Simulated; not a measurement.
# Sb_C in SiC (F-43m), charge 0

Aim: the structure, spin and electronic states of Sb_C in SiC (F-43m) with charge 0. The model is a cell of 54 host atoms with 1 C taken out and 1 Sb put in.

Calculated with an electronic-structure code; plane-wave PAW DFT, r2SCAN; relaxation and single points of a defect supercell.

## (1) Set-up

The cell holds 54 atoms: 27 Si, 26 C and 1 Sb. Its edges and angles: a = 9.242 Å, b = 9.242 Å, c = 9.242 Å, α = 60.0°, β = 60.0°, γ = 60.0°. It derives from SiC (space group F-43m). Nearest the centre at fractional (0.417, 0.417, 0.417): Sb28 at 0.00 Å, Si29 at 1.89 Å, Si45 at 1.89 Å, Si33 at 1.89 Å, Si27 at 1.89 Å, C46 at 3.08 Å, C34 at 3.08 Å, C30 at 3.08 Å.

Coordinates:

```xyz
54
Lattice="0.0000 6.5348 6.5348 6.5348 0.0000 6.5348 6.5348 6.5348 0.0000" Properties=species:S:1:pos:R:3 pbc="T T T"
Si    0.0000    0.0000    0.0000
C     1.0891    1.0891    1.0891
Si    2.1783    2.1783    0.0000
C     3.2674    3.2674    1.0891
Si    4.3566    4.3566    0.0000
C     5.4457    5.4457    1.0891
Si    2.1783    0.0000    2.1783
C     3.2674    1.0891    3.2674
Si    4.3566    2.1783    2.1783
C     5.4457    3.2674    3.2674
Si    6.5348    4.3566    2.1783
C     7.6240    5.4457    3.2674
Si    4.3566    0.0000    4.3566
C     5.4457    1.0891    5.4457
Si    6.5348    2.1783    4.3566
C     7.6240    3.2674    5.4457
Si    8.7131    4.3566    4.3566
C     9.8023    5.4457    5.4457
Si    0.0000    2.1783    2.1783
C     1.0891    3.2674    3.2674
Si    2.1783    4.3566    2.1783
C     3.2674    5.4457    3.2674
Si    4.3566    6.5348    2.1783
C     5.4457    7.6240    3.2674
Si    2.1783    2.1783    4.3566
C     3.2674    3.2674    5.4457
Si    4.3566    4.3566    4.3566
Sb    5.4457    5.4457    5.4457
Si    6.5348    6.5348    4.3566
C     7.6240    7.6240    5.4457
Si    4.3566    2.1783    6.5348
C     5.4457    3.2674    7.6240
Si    6.5348    4.3566    6.5348
C     7.6240    5.4457    7.6240
Si    8.7131    6.5348    6.5348
C     9.8023    7.6240    7.6240
Si    0.0000    4.3566    4.3566
C     1.0891    5.4457    5.4457
Si    2.1783    6.5348    4.3566
C     3.2674    7.6240    5.4457
Si    4.3566    8.7131    4.3566
C     5.4457    9.8023    5.4457
Si    2.1783    4.3566    6.5348
C     3.2674    5.4457    7.6240
Si    4.3566    6.5348    6.5348
C     5.4457    7.6240    7.6240
Si    6.5348    8.7131    6.5348
C     7.6240    9.8023    7.6240
Si    4.3566    4.3566    8.7131
C     5.4457    5.4457    9.8023
Si    6.5348    6.5348    8.7131
C     7.6240    7.6240    9.8023
Si    8.7131    8.7131    8.7131
C     9.8023    9.8023    9.8023
```

Known beforehand: the electronic dielectric constant, 7.01, and the static one, 10.34, computed on the host (DFPT, PBEsol, on the LDA cell), and a cell off the functional's own equilibrium shifts the ionic part.

The cell's shortest repeat is 9.2 Å.

Spin is on, and the cell's moment is fixed at 1 μB.

## (2) Relaxation, r2SCAN

Random displacements of about 0.05 Å break the site symmetry at the start, so that the relaxation can reach a distorted minimum if there is one. Forces are taken on a 2×2×2 shifted mesh. The electron count is odd, so at least one spin is unpaired; this run locks the moment at 1 μB.

q0_M1.relax/input.yaml reads:

```yaml
crystal:
  lattice:
    - [0.0, 2.17828075, 2.17828075]
    - [2.17828075, 0.0, 2.17828075]
    - [2.17828075, 2.17828075, 0.0]
  atoms:
    - { symbol: Si, position: [0.0, 0.0, 0.0] }
    - { symbol: C, position: [0.25, 0.25, 0.25] }
  supercell: [3, 3, 3]
  defects: [{ substitution: { at: 27, symbol: Sb } }]
basis:
  ecutwfc: 500
  xc_grid: 2
hamiltonian:
  xc: r2scan
kpoints:
  mp_grid: { grid: [2, 2, 2], shift: [0.5, 0.5, 0.5] }
magnetization:
  spin_polarized: true
  initial_magnetization: 1
  spin_locking: { lock_magnetization: hard }
scf:
  occupations: { method: fixed }
  max_iter: 80
output:
  forces: true
  charged_corrections: { epsilon: 7.01, static_epsilon: 10.34 }
relax:
  f_tol: 0.02
  max_steps: 80
  random_displacement: { amplitude: 0.05, seed: 2904 }
checkpoint:
  write: "../q0_M1.relax.run"
  compress: false
  write_wavefunctions: true
  write_every: 100000
```

Run with:

```sh
$ dft run input.yaml --threads 4 --pin off --max-ram 7536MiB --backend cpu --events-out ev --progress --plain --runs-dir out
```

Numbers of over 12 decimals in the logs are rounded to 6 here.

What it wrote:

```text
[... repeated set-up lines and file paths are left out, and long positions are rounded to six places ...]
Warning: This run holds its total moment fixed (magnetization.spin_locking.lock_magnetization: hard) and mixes its density by anderson or broyden (scf.mixing.algorithm, typed or taken by auto). [...]
Engine: dft, aarch64-unknown-linux-gnu
Pseudopotentials: kind: paw
Pseudopotential: Si, paw, valence charge 4, recommended cutoff 500 eV (meta_gga), Si.paw
Pseudopotential: C, paw, valence charge 4, recommended cutoff 500 eV (meta_gga), C.paw
Pseudopotential: Sb, paw, valence charge 15, recommended cutoff 500 eV (meta_gga), Sb.paw
Functional definition: r2SCAN
  parameter k0 = 0.174
  parameter k1 = 0.065
  parameter a1 = 4.9479
  exchange = r2scan_x(k0 = k0, k1 = k1, a1 = a1)
  correlation = r2scan_c
Crystal: 54 atoms, lattice volume = 558.130 Å³
Basis set: ecut = 500 eV, 14163 PW (Γ), exchange–correlation on 144×144×144 points (8 copies of the dense FFT grid, shifted against one another)
Bands: 168, of which v1, the nominal top of the filled ones, is band 114 counted from 1 (113 counted from 0)
Symmetry: 1 space group operations
k-points: 4 of 8 (time reversal used)
Non-local potential: Si, projectors of the file, l = 0: 2, l = 1: 2, l = 2: 2
Non-local potential: C, projectors of the file, l = 0: 2, l = 1: 2, l = 2: 1
Non-local potential: Sb, projectors of the file, l = 0: 2, l = 1: 2, l = 2: 2, l = 3: 2
PAW form: soft (Blöchl's): semilocal exchange-correlation on the pseudo side does not see the compensation charge
PAW frozen core: Si, regenerated for the run's functional (the file was generated under x = pbe(κ = 0.804, μ = 0.219515), c = pbe(β = 0.066725))
PAW frozen core: C, regenerated for the run's functional (the file was generated under x = pbe(κ = 0.804, μ = 0.219515), c = pbe(β = 0.066725))
PAW frozen core: Sb, regenerated for the run's functional (the file was generated under x = pbe(κ = 0.804, μ = 0.219515), c = pbe(β = 0.066725))
PAW one-centre angular grid: Si, 302 points (default); XC on 160 Gauss nodes
PAW one-centre angular grid: C, 302 points (default); XC on 239 of its mesh's 2573 points in the sphere
PAW one-centre angular grid: Sb, 590 points (default); XC on 160 Gauss nodes
Initial density: superposition of atomic densities (chi_scale 0.1, normalization cell)
Starting moments: Σ|m| = 1 μB on 54 of 54 sites
Initial wavefunctions: pseudopotential atomic-orbital guess
Functional: x = r2scan, c = r2scan; τ floored in thin density (d = 2e-4 eV/Å³)
SCF iter   1: F=—  HF=-30321.447431 eV  |F-HF|=—  |Δ(HF+E_count)|=         —  Δρ=7.25e-2 (↑7.14e-2 ↓7.25e-2)  dr2=1.43e2  dr2_τ=3.90e0  dr2_m=5.90e-3  M=1.000 μB ∫|m|=1.000 μB  β_m=1.20  ethr=3.10e-3  ⟨swp⟩=5.0  Hψ=4630  notcnv=0  defer=416
preconditioner: auto → Resta (q_TF=auto, 2.348 Å⁻¹)  ε∞=3.9  [insulator: Δε(μ)=0.138 eV  Ē_g=13.646 eV  n_scr=112 (ndim 8)  ℏωp=23.2 eV  f_vac=0.000  ε∞_Penn≈3.9]
spin=Collinear: Resta preconditioning applied to the charge; magnetization (m = ρ↑ − ρ↓) channel mixes plain (no charge-response kernel on spin).
SCF iter   2: F=—  HF=-30295.562621 eV  |F-HF|=—  |Δ(HF+E_count)|=    2.59e1  Δρ=4.19e-2 (↑4.18e-2 ↓4.19e-2)  dr2=4.70e1  dr2_τ=3.24e-1  dr2_m=1.70e-4  M=1.000 μB ∫|m|=1.026 μB  β_m=1.20  ethr=3.10e-3  ⟨swp⟩=3.0  Hψ=2335  notcnv=0  defer=418  κ⁻¹=1.0e0(r=1)
SCF iter   3: F=—  HF=-30286.935065 eV  |F-HF|=—  |Δ(HF+E_count)|=    8.63e0  Δρ=1.60e-2 (↑1.60e-2 ↓1.59e-2)  dr2=4.15e0  dr2_τ=1.66e-2  dr2_m=9.06e-5  M=1.000 μB ∫|m|=1.067 μB  β_m=1.20  ethr=3.10e-3  ⟨swp⟩=3.0  Hψ=2105  notcnv=0  defer=418  κ⁻¹=7.4e-2(r=2)
SCF iter   4: F=—  HF=-30287.297034 eV  |F-HF|=—  |Δ(HF+E_count)|=   3.62e-1  Δρ=1.05e-2 (↑1.05e-2 ↓1.05e-2)  dr2=1.45e0  dr2_τ=7.80e-3  dr2_m=2.24e-5  M=1.000 μB ∫|m|=1.064 μB  β_m=1.20  ethr=1.83e-3  ⟨swp⟩=2.8  Hψ=2111  notcnv=0  defer=418  κ⁻¹=3.3e-3(r=3)
SCF iter   5: F=—  HF=-30287.543925 eV  |F-HF|=—  |Δ(HF+E_count)|=   2.47e-1  Δρ=1.19e-3 (↑1.19e-3 ↓1.19e-3)  dr2=2.64e-2  dr2_τ=4.29e-4  dr2_m=7.75e-5  M=1.000 μB ∫|m|=1.050 μB  β_m=1.20  ethr=6.38e-4  ⟨swp⟩=3.0  Hψ=1844  notcnv=0  defer=418  κ⁻¹=6.0e-5(r=4)
SCF iter   6: F=—  HF=-30287.540063 eV  |F-HF|=—  |Δ(HF+E_count)|=   3.86e-3  Δρ=7.45e-4 (↑7.45e-4 ↓7.45e-4)  dr2=1.01e-2  dr2_τ=6.59e-5  dr2_m=8.57e-6  M=1.000 μB ∫|m|=1.052 μB  β_m=1.20  ethr=1.16e-5  ⟨swp⟩=2.9  Hψ=1818  notcnv=0  defer=420  κ⁻¹=5.6e-5(r=5)
SCF iter   7: F=—  HF=-30287.540354 eV  |F-HF|=—  |Δ(HF+E_count)|=   2.91e-4  Δρ=2.89e-4 (↑2.89e-4 ↓2.77e-4)  dr2=1.27e-3  dr2_τ=9.28e-6  dr2_m=6.66e-6  M=1.000 μB ∫|m|=1.054 μB  β_m=1.20  ethr=4.45e-6  ⟨swp⟩=3.0  Hψ=1898  notcnv=0  defer=420  κ⁻¹=3.6e-6(r=6)
SCF iter   8: F=—  HF=-30287.540262 eV  |F-HF|=—  |Δ(HF+E_count)|=   9.17e-5  Δρ=1.90e-4 (↑1.81e-4 ↓1.90e-4)  dr2=5.02e-4  dr2_τ=3.05e-6  dr2_m=4.91e-6  M=1.000 μB ∫|m|=1.053 μB  β_m=1.20  ethr=5.58e-7  ⟨swp⟩=1.0  Hψ=1344  notcnv=0  defer=413  κ⁻¹=2.8e-6(r=7)
SCF iter   9: F=—  HF=-30287.540475 eV  |F-HF|=—  |Δ(HF+E_count)|=   2.13e-4  Δρ=3.87e-5 (↑3.08e-5 ↓3.87e-5)  dr2=2.16e-5  dr2_τ=1.21e-7  dr2_m=6.84e-7  M=1.000 μB ∫|m|=1.053 μB  β_m=1.20  ethr=2.21e-7  ⟨swp⟩=2.0  Hψ=1846  notcnv=0  defer=420  κ⁻¹=3.3e-7(r=8)
SCF iter  10: F=—  HF=-30287.540479 eV  |F-HF|=—  |Δ(HF+E_count)|=   3.85e-6  Δρ=2.03e-5 (↑2.03e-5 ↓1.95e-5)  dr2=7.06e-6  dr2_τ=3.51e-8  dr2_m=2.31e-8  M=1.000 μB ∫|m|=1.053 μB  β_m=1.20  ethr=4.41e-9  ⟨swp⟩=3.4  Hψ=3195  notcnv=0  κ⁻¹=8.6e-8(r=8)
SCF iter  11: F=-30287.540469 eV  HF=-30287.540470 eV  |F-HF|=5.18e-7  |Δ(HF+E_count)|=   8.76e-6  Δρ=7.88e-6 (↑7.52e-6 ↓7.88e-6)  dr2=8.49e-7  dr2_τ=6.95e-9  dr2_m=1.32e-8  M=1.000 μB ∫|m|=1.053 μB  ethr=3.11e-9  ⟨swp⟩=4.0  Hψ=3200  notcnv=0
SCF 1 converged in 11 iterations: F = -30287.540469 eV  dr2 = 8.49e-7
  greatest PAW one-centre occupation: 1.002 electrons in one spin orbital (limit 2), on the Sb atom at site 27 (counted from 0), in its partial waves of l = 2
relax step   1: F+E_penalty+E_count = -30287.54046942 eV  Δ(F+E_penalty+E_count) = +0.000e0 eV  max|allowed force component| = 1.758e1 eV/Å  Δτ_max = 0.0000 Å  (11 SCF iters, dr2 threshold 1.00e-5 eV, accepted)
[... the SCF cycles and remarks between the steps are left out from here to the last step ...]
relax step   2: F+E_penalty+E_count = -30299.40454093 eV  Δ(F+E_penalty+E_count) = -1.186e1 eV  max|allowed force component| = 7.243e0 eV/Å  Δτ_max = 0.1949 Å  (8 SCF iters, dr2 threshold 1.00e-4 eV, accepted)
relax step   3: F+E_penalty+E_count = -30304.57388310 eV  Δ(F+E_penalty+E_count) = -5.169e0 eV  max|allowed force component| = 1.296e0 eV/Å  Δτ_max = 0.2000 Å  (8 SCF iters, dr2 threshold 1.00e-4 eV, accepted)
relax step   4: F+E_penalty+E_count = -30304.60008853 eV  Δ(F+E_penalty+E_count) = -2.621e-2 eV  max|allowed force component| = 1.356e0 eV/Å  Δτ_max = 0.2000 Å  (8 SCF iters, dr2 threshold 1.00e-4 eV, accepted)
relax step   5: F+E_penalty+E_count = -30304.85327538 eV  Δ(F+E_penalty+E_count) = -2.532e-1 eV  max|allowed force component| = 1.622e-1 eV/Å  Δτ_max = 0.1517 Å  (7 SCF iters, dr2 threshold 1.00e-4 eV, accepted)
relax step   6: F+E_penalty+E_count = -30304.82913904 eV  Δ(F+E_penalty+E_count) = +2.414e-2 eV  max|allowed force component| = 2.610e-1 eV/Å  Δτ_max = 0.0476 Å  (9 SCF iters, dr2 threshold 1.64e-6 eV, rejected (line search))
relax step   7: F+E_penalty+E_count = -30304.85769072 eV  Δ(F+E_penalty+E_count) = -4.415e-3 eV  max|allowed force component| = 2.495e-2 eV/Å  Δτ_max = 0.0190 Å  (11 SCF iters, accepted)
SCF iter   1: F=—  HF=-30304.858069 eV  |F-HF|=—  |Δ(HF+E_count)|=         —  Δρ=6.30e-5 (↑6.27e-5 ↓6.30e-5)  dr2=9.80e-5  dr2_τ=2.28e-5  dr2_m=2.76e-7  M=1.000 μB ∫|m|=1.063 μB  β_m=1.20  ethr=3.96e-7  ⟨swp⟩=4.0  Hψ=2613  notcnv=0  defer=419
SCF iter   2: F=—  HF=-30304.857831 eV  |F-HF|=—  |Δ(HF+E_count)|=   2.39e-4  Δρ=4.49e-5 (↑4.49e-5 ↓4.47e-5)  dr2=4.82e-5  dr2_τ=6.63e-8  dr2_m=2.40e-8  M=1.000 μB ∫|m|=1.063 μB  β_m=1.20  ethr=4.32e-8  ⟨swp⟩=1.5  Hψ=1412  notcnv=0  defer=386  κ⁻¹=1.0e0(r=1)
SCF iter   3: F=—  HF=-30304.857822 eV  |F-HF|=—  |Δ(HF+E_count)|=   9.42e-6  Δρ=2.05e-5 (↑2.03e-5 ↓2.05e-5)  dr2=9.91e-6  dr2_τ=2.05e-8  dr2_m=3.81e-9  M=1.000 μB ∫|m|=1.063 μB  β_m=1.20  ethr=2.12e-8  ⟨swp⟩=2.8  Hψ=1686  notcnv=0  defer=386  κ⁻¹=2.5e-1(r=2)
SCF iter   4: F=—  HF=-30304.857820 eV  |F-HF|=—  |Δ(HF+E_count)|=   1.24e-6  Δρ=7.49e-6 (↑7.25e-6 ↓7.49e-6)  dr2=1.70e-6  dr2_τ=3.95e-9  dr2_m=2.72e-9  M=1.000 μB ∫|m|=1.063 μB  β_m=1.20  ethr=4.37e-9  ⟨swp⟩=2.2  Hψ=1553  notcnv=0  defer=386  κ⁻¹=7.1e-3(r=3)
SCF iter   5: F=—  HF=-30304.857820 eV  |F-HF|=—  |Δ(HF+E_count)|=   7.20e-8  Δρ=2.78e-6 (↑2.70e-6 ↓2.78e-6)  dr2=1.27e-7  dr2_τ=6.06e-10  dr2_m=2.56e-9  M=1.000 μB ∫|m|=1.063 μB  β_m=1.20  ethr=7.50e-10  ⟨swp⟩=2.0  Hψ=1669  notcnv=0  defer=386  κ⁻¹=5.2e-4(r=4)
SCF iter   6: F=—  HF=-30304.857820 eV  |F-HF|=—  |Δ(HF+E_count)|=   3.53e-8  Δρ=1.65e-6 (↑1.65e-6 ↓1.64e-6)  dr2=4.59e-8  dr2_τ=2.03e-10  dr2_m=2.44e-10  M=1.000 μB ∫|m|=1.063 μB  β_m=1.20  ethr=4.41e-11  ⟨swp⟩=3.5  Hψ=3216  notcnv=0  κ⁻¹=3.3e-4(r=5)
SCF iter   7: F=-30304.857820 eV  HF=-30304.857820 eV  |F-HF|=1.94e-9  |Δ(HF+E_count)|=   1.21e-8  Δρ=6.15e-7 (↑6.01e-7 ↓6.15e-7)  dr2=6.92e-9  dr2_τ=2.88e-11  dr2_m=1.30e-10  M=1.000 μB ∫|m|=1.063 μB  ethr=2.02e-11  ⟨swp⟩=3.1  Hψ=2967  notcnv=0
SCF 8 converged in 7 iterations: F = -30304.857820 eV  dr2 = 6.92e-9
relax step   8: F+E_penalty+E_count = -30304.85782039 eV  Δ(F+E_penalty+E_count) = -1.297e-4 eV  max|allowed force component| = 8.889e-3 eV/Å  Δτ_max = 0.0012 Å  (7 SCF iters, accepted)
NSCF: frozen V_eff on 4 k-points
the band table was solved once a step of the walk had ended and its energy, with any forces and stress, was formed, with the checks that follow a solve (7456 applications of the Hamiltonian). They found nothing against the state; [...]
iter 1 solved again at ethr=3.05e-12 eV; its pass at ethr=3.10e-3 eV (dr2=6.93e-9 eV) is discarded
SCF iter   1: F=—  HF=-30304.857820 eV  |F-HF|=—  |Δ(HF+E_count)|=         —  Δρ=6.15e-7 (↑6.02e-7 ↓6.15e-7)  dr2=6.92e-9  dr2_τ=2.87e-11  dr2_m=1.29e-10  M=1.000 μB ∫|m|=1.063 μB  β_m=1.20  ethr=3.05e-12  ⟨swp⟩=2.1  Hψ=4617  notcnv=0
SCF iter   2: F=-30304.857820 eV  HF=-30304.857820 eV  |F-HF|=1.37e-9  |Δ(HF+E_count)|=   1.50e-9  Δρ=4.48e-7 (↑4.38e-7 ↓4.48e-7)  dr2=3.69e-9  dr2_τ=1.43e-11  dr2_m=7.80e-12  M=1.000 μB ∫|m|=1.063 μB  ethr=3.05e-12  ⟨swp⟩=2.0  Hψ=2244  notcnv=0
SCF 9 converged in 2 iterations: F = -30304.857820 eV  dr2 = 3.69e-9
NSCF: frozen V_eff on 4 k-points
the band table was solved once a step of the walk had ended and its energy, with any forces and stress, was formed, with the checks that follow a solve (4798 applications of the Hamiltonian). They found nothing against the state; [...]
SCF converged after 2 iterations
Stability not checked: this state was not tested for a lower state beside it, because the mixer in use, unlike msr1, does not test its closes by its own steps (another_mixer; see scf.mixing.algorithm and scf.lower_state_search)
Magnetization: 1.0000 μB (114.0000 up, 113.0000 down)
Absolute magnetization: 1.0649 μB (∫|ρ↑−ρ↓|, with the PAW one-centre terms)
Spin contamination: 0.0031 ħ² per cell (⟨S²⟩ above its minimum at these occupations)
Per-site moments (μB) at R_I (Å): [(0.0034807, 0.778012), (0.00528135, 0.778709), (0.00409337, 0.758672), [... 51 left out ...]
Free energy (F): -30304.857820 eV
Harris-Foulkes:  -30304.857820 eV  (|F-HF|=1.37e-9)
Internal energy: -30304.857820 eV  (E = F + TS)
E sigma→0 (E₀):  -30304.857820 eV
Fermi energy:    12.009850 (↑ 12.072938, ↓ 10.470882) eV
--- Per-component energies (eV) ---
  E_band       = 618.694831
  E_kinetic    = 3831.952487
  E_local      = -4460.861576  (includes V_loc(G=0)·N_el)
  E_nonlocal   = 1709.443816
  E_hartree    = 1698.919077
  E_xc         = -2830.652661
  E_vxc        = -3260.844134  (∫ρ·V_xc dr)
  E_paw        = -21253.934923  (= ΣΔE_a)
  E_vpaw       = -753.897191  (= ΣTr[D̂ρ^β])
  E_aug_tail   = 0.000220  (compensation charges beyond the density's cutoff)
  E_vtau       = 155.063165  (kinetic-family band-sum trace: ∫τ·v_τ [+ j·A + Jᵃ·Aᵃ] dr)
  E_ewald      = -8997.522490
  E_core_change = -2.201771  (= ΣΔE_core)
  E_smearing   = -0.000000  (= −TS)
  E_closure    = -0.000000  (closes the sum)
  Σ components = -30304.857820   (vs F -30304.857820, Δ=0.00e0)
--- Forces (eV/Å), atoms counted from 1 ---
  atom   1  Si    -0.00092119     0.00107737    -0.00086860
  atom   2  C     -0.00009228    -0.00146022     0.00027361
  [... 23 atoms left out ...]
  atom  26  C      0.00018336     0.00073846     0.00012270
  atom  27  Si     0.00535157     0.00083740     0.00587855
  atom  28  Sb    -0.00372242    -0.00883098     0.00111740
  atom  29  Si     0.00361379     0.00090560     0.00096090
  atom  30  C     -0.00197005    -0.00143611     0.00152794
  [... 1 atom left out ...]
  atom  32  C     -0.00170442    -0.00056613    -0.00037457
  atom  33  Si     0.00176517    -0.00085680     0.00275638
  atom  34  C     -0.00185867    -0.00151258    -0.00166696
  [... 10 atoms left out ...]
  atom  45  Si    -0.00013517    -0.00077189     0.00459640
  atom  46  C      0.00094137    -0.00135479    -0.00121312
  [... 8 atoms left out ...]
  max |Σ_I F_I| component: 2.21e-3 eV/Å
--- Band table (eV; the first three rows and the last of 8) ---
  k-point 0 ↑: bands = ["-18.1036", "-18.1036", "-18.1004", "-18.0133", [... 160 left out ...] "18.5937", "18.6031", "18.8449", "18.8450"]
  k-point 1 ↑: bands = ["-18.1036", "-18.1036", "-18.1004", "-18.0133", [... 160 left out ...] "18.5653", "18.6388", "18.6634", "18.7335"]
  [... further k-points left out ...]
--- Relaxed structure (8 steps of the walk, 7 accepted, 0 SCFs on fresh bases) ---
  F+E_penalty+E_count = -30304.85782039 eV   max|allowed force component| = 8.889e-3 eV/Å
  atoms:
    - { symbol: Si, position: [0.000469, -0.000874, 0.000239] }
    - { symbol: C, position: [0.083867, 0.082503, 0.083639] }
    [... 23 atoms left out ...]
    - { symbol: C, position: [0.418357, 0.416999, 0.075449] }
    - { symbol: Si, position: [0.315425, 0.314047, 0.315191] }
    - { symbol: Sb, position: [0.416410, 0.414997, 0.416231] }
    - { symbol: Si, position: [0.316708, 0.315349, 0.718563] }
    - { symbol: C, position: [0.417982, 0.416628, 0.756151] }
    [... 1 atom left out ...]
    - { symbol: C, position: [0.417992, 0.755077, 0.076264] }
    - { symbol: Si, position: [0.316733, 0.717358, 0.316504] }
    - { symbol: C, position: [0.417991, 0.755009, 0.417763] }
    [... 10 atoms left out ...]
    - { symbol: Si, position: [0.718758, 0.315359, 0.316497] }
    - { symbol: C, position: [0.756379, 0.416626, 0.417756] }
    [... 8 atoms left out ...]
```

Elapsed: 8.3 min, on 4 threads of Arm Neoverse V1, shared host; peak memory 3.3 GiB.

Step by step:

| step | energy less that of the first step (eV) | largest force component (eV/Å) |
| --- | --- | --- |
| 1 | 0.0000 | 17.5784 |
| 2 | -11.8641 | 7.2427 |
| 3 | -17.0334 | 1.2960 |
| 4 | -17.0596 | 1.3564 |
| 5 | -17.3128 | 0.1622 |
| 6 | -17.2887 | 0.2610 |
| 7 | -17.3172 | 0.0250 |
| 8 | -17.3174 | 0.0089 |

Relaxation step 6 was tried and not accepted.

The atoms that moved most (Å, from the sites as typed, ahead of the random displacement, the mean shift of all atoms taken out):

| atom | dx | dy | dz | length |
| --- | --- | --- | --- | --- |
| Si27 | -0.241 | -0.240 | -0.241 | 0.417 |
| Si29 | 0.226 | 0.226 | -0.224 | 0.390 |
| Si45 | -0.223 | 0.226 | 0.225 | 0.389 |
| Si33 | 0.225 | -0.223 | 0.225 | 0.389 |
| C26 | -0.045 | -0.045 | 0.016 | 0.066 |
| C10 | 0.016 | -0.045 | -0.045 | 0.066 |
| C22 | -0.045 | 0.016 | -0.045 | 0.066 |
| C30 | 0.044 | 0.044 | 0.011 | 0.063 |

The largest force component ends at 0.0089 eV/Å, within the tolerance of 0.02 eV/Å. The energy fell by 17.32 eV, counted from the randomly displaced start.

Neighbours of Sb28 at the end:

| atom | distance (Å) |
| --- | --- |
| Si29 | 2.281 |
| Si45 | 2.282 |
| Si33 | 2.282 |
| Si27 | 2.286 |
| C22 | 3.131 |
| C10 | 3.131 |
| C26 | 3.131 |
| C24 | 3.141 |
| C40 | 3.142 |
| C12 | 3.142 |
| C16 | 3.142 |
| C44 | 3.142 |
| C32 | 3.142 |
| C30 | 3.156 |
| C46 | 3.157 |
| C34 | 3.157 |

(Part 1 of 2 ends here.)

[Logs are printed without paths, hosts, clocks, repeated set-up lines and the standing remarks that a program may print on its own settings, such as how far it seeks lower states.]

[Hosts, paths, dates, database ids (printed as entryN), source tags and the programs' standing remarks are cut or masked in the printed files.]

[A defect's name tells the site on which it was built; relaxed atoms can leave that site.]

[For some hosts the program warned that the k-mesh of the response run may be too coarse for force constants and the static dielectric constant; such warnings are not shown here.]
